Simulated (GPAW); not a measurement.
Computed N K edges (GPAW, LDA, full core hole (charged cell), supercells with 5.4 to 7.2 Å between holes, Gaussian full width 0.9 eV up to 4 eV, rising linearly to 3.5 eV at 25 eV, without spin-orbit coupling) of these absorbers are given in random order:
A. HfBrN (Pmmn): 2 Hf at 2.12 Å and 2 Hf at 2.16 Å (4-fold, site symmetry mm2)
B. HfBrN (R-3m): 3 Hf at 2.12 Å and 1 Hf at 2.14 Å (distorted tetrahedral, site symmetry 3m)

Energy from 393.2 eV of photon energy (total-energy differences plus the lowest empty eigenvalue of the charged cell, less 7.8 eV, the free-atom term for the hole's spin); mean of 1 over the first 20 eV. In the free atom LDA prices this hole about 4 eV below PBE, which is itself good to a few eV.

```tsv
E (eV)	spectrum 1	spectrum 2
-2.00	0.00	0.00
-1.25	0.00	0.00
-0.50	0.03	0.00
0.25	0.37	0.21
1.00	0.74	1.81
1.75	1.33	1.50
2.50	1.02	0.97
3.25	1.00	0.73
4.00	2.42	1.03
4.75	2.44	2.03
5.50	1.43	1.38
6.25	1.18	1.24
7.00	0.90	1.20
7.75	0.88	1.63
8.50	0.74	1.37
9.25	0.84	1.04
10.00	0.90	0.91
10.75	0.89	0.80
11.50	0.96	0.81
12.25	1.08	0.90
13.00	1.19	0.90
13.75	1.14	0.83
14.50	0.97	0.76
15.25	0.81	0.68
16.00	0.69	0.61
16.75	0.59	0.61
17.50	0.53	0.66
18.25	0.53	0.68
19.00	0.56	0.66
19.75	0.61	0.62
20.50	0.66	0.59
21.25	0.70	0.57
22.00	0.70	0.55
22.75	0.66	0.54
23.50	0.61	0.52
24.25	0.56	0.50
25.00	0.54	0.51
25.75	0.54	0.53
26.50	0.53	0.57
27.25	0.52	0.60
28.00	0.50	0.61
28.75	0.48	0.60
29.50	0.48	0.59
30.25	0.48	0.59
31.00	0.50	0.59
31.75	0.53	0.61
```

Q: Which spectrum belongs to which crystal?

Spectrum 1 is B (rising edge 394.0 eV, maxima 1.8 eV (1.34) and 4.4 eV (3.01) above its zero). Spectrum 2 is A (rising edge 393.8 eV, maxima 1.1 eV (2.13) and 4.6 eV (2.03) above its zero). After the best relative shift (up to 4 eV allowed) the shapes differ by 36 % r.m.s. (of the curve's own r.m.s. level). Between 0 and 20 eV on the axis shown, they part most near 4.2 eV, where HfBrN (R-3m) is higher by 1.5. The rising edges span 0.3 eV, lowest for HfBrN (Pmmn). The computed edges of the forms differ. How much of a difference is left by the finite cells wasn't tested for these crystals.

 Lifetime broadening is put in by hand, and intensities beyond about 20 eV depend on it. Meshes are coarse enough for small ripples in HfBrN (Pmmn) and HfBrN (R-3m). Some cells keep the holes under 6.5 Å apart, so shapes are probably not fully converged. The structures are entries of the Crystallography Open Database and the Materials Project (computed), used as given.

Measured cost of this study's runs, whether or not they are used above (GPAW, LDA, HfBrN, cutoff 500 eV), on shared hosts:

| run | atoms | k-mesh | spectrum's k-mesh | empty bands | core hole | hardware | wall time |
| --- | --- | --- | --- | --- | --- | --- | --- |
| SCF | 6 | 8×8×8 | – | – | – | 4 MPI ranks of Arm Neoverse V1 | 10 min |
| SCF | 24 | 2×2×2 | – | – | – | 4 MPI ranks of Arm Neoverse V1 | 2.5 min |
| core-level spectrum | 24 | 2×2×2 | 3×3×3 | 311 | FCH | 4 MPI ranks of Arm Neoverse V1 | 15 min |
| SCF | 6 | 7×6×3 | – | – | – | 4 MPI ranks of Intel Xeon 6975P-C (Granite Rapids) | 12 s |
| SCF | 12 | 3×3×3 | – | – | – | 4 MPI ranks of Intel Xeon 6975P-C (Granite Rapids) | 30 s |
| core-level spectrum | 12 | 3×3×3 | 4×4×4 | 173 | FCH | 4 MPI ranks of Intel Xeon 6975P-C (Granite Rapids) | 2.4 min |

[Logs are printed without paths, hosts, clocks, repeated set-up lines and the standing remarks that a program may print on its own settings, such as how far it seeks lower states.]

[Hosts, paths, dates, database ids (printed as entryN), source tags and the programs' standing remarks are cut or masked in the printed files.]
